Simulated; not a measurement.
# N_O (+1) in a 96-atom cell of ZrO2 (P2_1/c), part 2 of 2

One charge state (+1) of a substitutional impurity in ZrO2 (P2_1/c), run in a cell of 96 host atoms with 1 O taken out and 1 N put in.

Plane-wave PAW DFT, r2SCAN; relaxation and single points of a defect supercell at fixed charge in a uniform background.

So far: Starting point; Geometry, r2SCAN.

### 3. Levels and charges at this geometry

Level of this step: plane-wave PAW DFT, r2SCAN; single point of a charged defect supercell on the structure relaxed with r2SCAN; PAW set soft_1.

The relaxed structure is kept and the sampling changed to a 2×2×2 shifted mesh. This run also reports how far each state near the gap is spread.

The sampling is now a 2×2×2 shifted mesh.

qp1.point/input.yaml

```yaml
crystal:
  checkpoint: "../qp1.relax.run"
  host: checkpoint
total_charge: 1
basis:
  ecutwfc: 500
  xc_grid: 2
hamiltonian:
  xc: r2scan
  pseudopotentials: { kind: paw, paw: { folder: soft_1 } }
kpoints:
  mp_grid: { grid: [2, 2, 2], shift: [0.5, 0.5, 0.5] }
scf:
  occupations: { method: fermi_dirac, width: 0.01 }
  max_iter: 80
output:
  forces: true
  eigenvalues: true
  charged_corrections:
    epsilon: [[5.41, 0.0, 0.17], [0.0, 5.46, 0.0], [0.17, 0.0, 5.06]]
    static_epsilon: [[24.57, 0.0, 1.56], [0.0, 22.75, 0.0], [1.56, 0.0, 17.9]]
    defect_position: [0.465398, 0.416844, 0.577988]
  eigenstates: { localisation: true }
  populations: true
  band_densities: [{ bands: [v1, v1] }, { bands: [c1, c1] }]
  write_density: true
  write_potential: true
  volumetric_format: npy
  elf: true
checkpoint:
  read: "../qp1.relax.run"
  write: "../qp1.point.run"
  compress: false
  write_wavefunctions: false
  write_every: 100000
```

On the command line:

```
$ dft run input.yaml --threads 8 --pin off --max-ram 15073MiB --backend cpu --events-out ev --progress --plain --runs-dir out
```

Numbers of over 12 decimals in the logs are rounded to 6 here.

The log of the run:

```text
[...]
crystal.checkpoint: the structure is that of <dir>, a `relax` run, at its step 9: its result, under r2scan at a charge of 1 e; 96 atoms read, 0 with a starting moment; crystal.structure_sha256 for this input is
[...]
Crystal: 96 atoms, lattice volume = 1132.759 Å³
Basis set: ecut = 500 eV, 28759 PW (Γ), exchange–correlation on 160×160×160 points (8 copies of the dense FFT grid, shifted against one another)
Bands: 479, of which v1, the nominal top of the filled ones, is band 383 counted from 1 (382 counted from 0)
Symmetry: 1 space group operations
[...]
k-points: 4 of 8 (time reversal used)
[...]
SCF iter   7: F=-170647.487499 eV  HF=-170647.487499 eV  |F-HF|=1.48e-8  |Δ(HF+E_count)|=   9.05e-8  Δρ=1.79e-6  dr2=3.28e-8  dr2_τ=4.30e-9  ethr=1.31e-11  ⟨swp⟩=6.0  Hψ=11636  notcnv=0
SCF 1 converged in 7 iterations: F = -170647.487499 eV  dr2 = 3.28e-8
[...]
SCF converged after 7 iterations
Free energy (F): -170647.487499 eV
[...]
Internal energy: -170647.487498 eV  (E = F + TS)
E sigma→0 (E₀):  -170647.487498 eV
Entropy (-TS):   -0.000000 eV (-0.000 meV/atom)
Fermi energy:    10.262987 eV
[...]
--- Forces (eV/Å), atoms counted from 1 ---
  atom   1  Zr     0.01048708     0.01443081    -0.00796413
  atom   2  Zr    -0.01051706     0.00737991     0.00356337
  [... 7 atoms left out ...]
  atom  10  O      0.00794844     0.01156946     0.00306502
  atom  11  O      0.00127082    -0.00746065    -0.00157449
  [... 2 atoms left out ...]
  atom  14  Zr     0.00015771     0.00031498    -0.00116647
  [... 8 atoms left out ...]
  atom  23  O     -0.00426450    -0.01072102     0.00110442
  atom  24  N     -0.00859933     0.01432530    -0.00118573
  [... 41 atoms left out ...]
  atom  66  O     -0.00523449     0.00496307     0.00086018
  [... 10 atoms left out ...]
  atom  77  O      0.00215233    -0.00175605    -0.00124674
  [... 10 atoms left out ...]
  atom  88  Zr     0.00856387    -0.00203315    -0.00274390
  [... 1 atom left out ...]
  atom  90  O     -0.01626009    -0.01580650     0.00497119
  [... 6 atoms left out ...]
  max |Σ_I F_I| component: 1.45e-3 eV/Å
[...]
F Makov-Payne    = n/a  (the rows are of the electrons' constant alone; dft place-levels tells what screens the charge)
[...]
--- Band table (eV) ---
[...]
[... further k-points left out ...]
--- Löwdin populations: 96 sites ---
  site symbol       q [e]
     0     Zr     10.4731
     1     Zr     10.4345
  [... 7 atoms left out ...]
     9      O      6.7476
    10      O      6.6705
  [... 2 atoms left out ...]
    13     Zr     10.4939
  [... 8 atoms left out ...]
    22      O      6.6828
    23      N      5.4544
  [... 41 atoms left out ...]
    65      O      6.6662
  [... 10 atoms left out ...]
    76      O      6.6959
  [... 10 atoms left out ...]
    87     Zr     10.5108
  [... 1 atom left out ...]
    89      O      6.6654
  [... 6 atoms left out ...]
  spilling = 0.004104 (of n_electrons = 766.000000)
--- Band densities, each state counted as filled ---
  window                                       electrons  max residual (eV)  cut levels
  bands: [v1, v1]                               2.000000             2.2e-9           0
  bands: [c1, c1]                               2.000000             5.7e-5           0
```

The job ended after 2.5 min (8 threads of Arm Neoverse V2, shared host; peak memory 11 GiB).

In the SCF lines HF is the Harris–Foulkes energy and dr2 the Hartree energy of the density residual, in eV; the loop may stop once dr2 is under the threshold and the program's other checks hold. Hψ counts applications of the Hamiltonian.

Under r2SCAN at a 2×2×2 shifted mesh the largest force component on this structure is 0.02 eV/Å.

States next to the filling edge at the first k-point, on the run's own zero (eigenstates.tsv). The participation number counts the atoms that a state is spread over, of 96; bands count from 0.

```
spin  band  energy (eV)  occupation  participation  largest share on  share
both   377        9.622        2.00           41.3               N24   0.09
both   378        9.677        2.00           41.9               O71   0.05
both   379        9.703        2.00           37.6               N24   0.11
both   380        9.823        2.00           21.3               O78   0.09
both   381        9.913        2.00           20.1               O17   0.07
both   382       10.113        2.00            4.7               N24   0.44
both   383       10.409        0.00            3.2               N24   0.54
both   384       14.314        0.00           63.1              Zr40   0.03
both   385       14.417        0.00           65.4              Zr50   0.03
both   386       14.536        0.00           62.6              Zr64   0.04
both   387       14.631        0.00           53.7              Zr87   0.04
```

Under r2SCAN at the first k-point of a 2×2×2 shifted mesh, the highest filled state is spread over 5 of 96 atoms, and the lowest empty one, 0.30 eV above it, is spread over 3 of 96 atoms.

Löwdin populations of the atoms near the centre, and their excess over far atoms of the same element, which can also hold differences between inequivalent host sites (the log counts sites from 0):

```
atom  distance from the centre (Å)  electrons  excess
 N24                          0.08      5.454       -
Zr14                          2.17     10.494   0.058
Zr88                          2.19     10.511   0.074
 Zr1                          2.19     10.473   0.037
 O10                          2.55      6.748   0.030
 O77                          2.62      6.696  -0.022
 O90                          2.72      6.665  -0.053
 O11                          2.72      6.671  -0.047
```

Smooth density of the highest filled band in the ab plane at fractional z = 0.578, through the centre, with atoms of Zr and N and O within 0.45 Å of it.

Ten steps, logarithmic in the rise over the least value, from '_' (0.00 Å⁻³) to '@' (0.49 Å⁻³), each cell a mean:
```
__________________________..______________________________
________________________....______________________________
__________________________....____________________________
__________________________________________________________
__________________________________________________________
__________________________________________________________
__________________________________________________________
__________________________________________________________
________________....______________________________________
________________....______________________________________
________________________....______....____________________
______________________::----::____..::____________________
____________________::==**##++::..____________________..__
..__________________::++%%@@##**==::________________..::..
..____________....____--++**%%##==::__________________....
______________....______..==++++--..______________________
__________________________..::....________________________
____________________....__________________________________
__________________________________________________________
__________________________________________________________
__________________________________________________________
__________________________________________________________
__________________________________________________________
__________________________________________________________
```
Columns run along a (10.3 Å), rows up along b (10.5 Å). Atoms in or near the plane, at fractional coordinates: Zr at (0.14, 0.02), N at (0.47, 0.41), Zr at (0.14, 0.52), O at (0.47, 0.92), Zr at (0.64, 0.02), O at (0.96, 0.42), Zr at (0.65, 0.52), O at (0.96, 0.92).

Smooth density of the lowest empty band in the ab plane at fractional z = 0.578, through the centre, with atoms of Zr and N and O within 0.45 Å of it.

Ten steps, logarithmic in the rise over the least value, from '0' (0.0 Å⁻³) to '9' (1.3 Å⁻³), each cell a mean:
```
00000000000011000000000000000
00000000000012100000000000000
00000000000001210000000000000
00000000000000000000000000000
00000000000000000000000000000
00000000000000000000000000000
00000000000000000000000000000
00000000000000000000000000000
00000000000000000000000000000
00000000000000000000000000000
00000000000011100000000000000
00000000001344420000000000000
00000000002478620000000000000
00000000002478753210000000000
00000000001137975210000000000
00000000000036764100000000000
00000000000123331000000000000
00000000000111000000000000000
00000000000000000000000000000
00000000000000011000000000000
00000000000000000000000000000
00000000000000000000000000000
00000000000000000000000000000
00000000000000000000000000000
```
Columns run along a (10.3 Å), rows up along b (10.5 Å). Atoms in or near the plane, at fractional coordinates: Zr at (0.14, 0.02), N at (0.47, 0.41), Zr at (0.14, 0.52), O at (0.47, 0.92), Zr at (0.64, 0.02), O at (0.96, 0.42), Zr at (0.65, 0.52), O at (0.96, 0.92).

Valence density in the ab plane at fractional z = 0.578, through the centre, with atoms of Zr and N and O within 0.45 Å of it. It is the smooth field of the valence electrons, not physical close to the nuclei.

Values in e/Å³, 13 rows by 16 columns, each cell a mean:
```
1.7 1.1 1.7 0.5 0.1 0.1 1.0 4.0 1.7 1.1 1.7 0.6 0.1 0.1 1.1 4.3
1.2 0.1 0.1 0.3 0.4 0.3 1.0 3.7 1.3 0.2 0.1 0.3 0.4 0.3 1.0 3.5
0.1 0.0 0.1 0.2 0.5 1.4 0.9 0.3 0.1 0.0 0.1 0.1 0.4 1.4 1.0 0.3
0.2 0.1 0.0 0.1 0.4 1.0 0.6 0.1 0.1 0.1 0.0 0.1 0.4 1.0 0.6 0.2
0.3 0.2 0.2 0.3 0.9 0.6 0.1 0.2 0.3 0.2 0.2 0.3 0.8 0.6 0.1 0.2
0.2 1.7 2.6 0.9 0.5 0.3 0.1 0.1 0.2 1.3 2.9 1.4 0.4 0.2 0.1 0.1
0.8 2.2 3.3 1.0 0.1 0.1 0.2 0.7 0.7 1.6 3.3 1.5 0.1 0.1 0.4 1.4
1.9 0.4 0.4 0.4 0.3 0.2 0.9 2.9 1.9 0.4 0.4 0.4 0.3 0.2 1.5 5.9
0.4 0.1 0.1 0.3 0.5 0.6 0.6 0.9 0.4 0.1 0.1 0.3 0.4 0.6 0.7 1.0
0.1 0.0 0.0 0.1 0.5 1.5 0.7 0.2 0.1 0.1 0.0 0.1 0.4 1.5 1.0 0.2
0.3 0.2 0.1 0.2 0.6 0.6 0.2 0.2 0.4 0.2 0.1 0.2 0.6 0.6 0.2 0.2
0.2 0.6 0.9 0.5 0.9 0.5 0.1 0.1 0.2 0.6 1.0 0.5 0.8 0.5 0.1 0.1
0.4 2.7 3.8 1.2 0.2 0.1 0.1 0.2 0.4 2.6 3.9 1.4 0.2 0.1 0.1 0.2
```
Columns run along a (10.3 Å), rows up along b (10.5 Å). Atoms in or near the plane, at fractional coordinates: Zr at (0.14, 0.02), N at (0.47, 0.41), Zr at (0.14, 0.52), O at (0.47, 0.92), Zr at (0.64, 0.02), O at (0.96, 0.42), Zr at (0.65, 0.52), O at (0.96, 0.92).

### 4. Outcome

```yaml
charge: +1
total_moment: none, the run has no spin polarisation
energy_over_the_lowest_state_of_this_charge_uncorrected: 0.99 eV
energy_gained_in_the_first_finished_relaxation_of_this_state_as_set_up: 2.25 eV, from the randomly displaced start
largest_displacement_from_the_ideal_sites: 0.14 Å
neighbours_of_n24: Zr 2.15, Zr 2.17, Zr 2.26, O 2.62, O 2.64, O 2.67, O 2.73 Å
correction_by_place_levels_image_charge_and_alignment_r2scan: 0.07 eV
move_of_n24_off_its_site: 0.09 Å
highest_filled_state_at_the_first_k_point: spread over 5 of 96 atoms
lowest_empty_state_at_the_first_k_point: 0.30 eV above it, spread over 3 of 96 atoms
```

**Reading.** At charge +1 the cell relaxes by 2.25 eV from its start (a figure that depends in part on that start) in its first finished relaxation; after the last one (r2SCAN) atoms stand up to 0.14 Å from the ideal sites; at the first k-point the highest filled state is spread over 5 of 96 atoms and the lowest empty one lies 0.30 eV above it. place-levels (r2SCAN) holds charge +1 at 2 μB (lowest) and 0 μB (0.97 eV over the lowest), and puts (+1/0) at 0.79 eV above the valence top, with a gap of 4.16 eV. Another run of this charge, with another spin or start, lies 0.99 eV lower under r2SCAN at a 2×2×2 shifted mesh, so this is not the ground state. The energy fell by 2.250 eV from the randomly displaced start; against the sites as typed, Zr88 ends farthest off, by 0.14 Å, once the mean shift is taken out. Limits: r2SCAN makes the gap too small and tends to spread out bound carriers.

[Logs are printed without paths, hosts, clocks, repeated set-up lines and the standing remarks that a program may print on its own settings, such as how far it seeks lower states.]

[Hosts, paths, dates, database ids (printed as entryN), source tags and the programs' standing remarks are cut or masked in the printed files.]

[A defect's name tells the site on which it was built; relaxed atoms can leave that site.]

[For some hosts the program warned that the k-mesh of the response run may be too coarse for force constants and the static dielectric constant; such warnings are not shown here.]
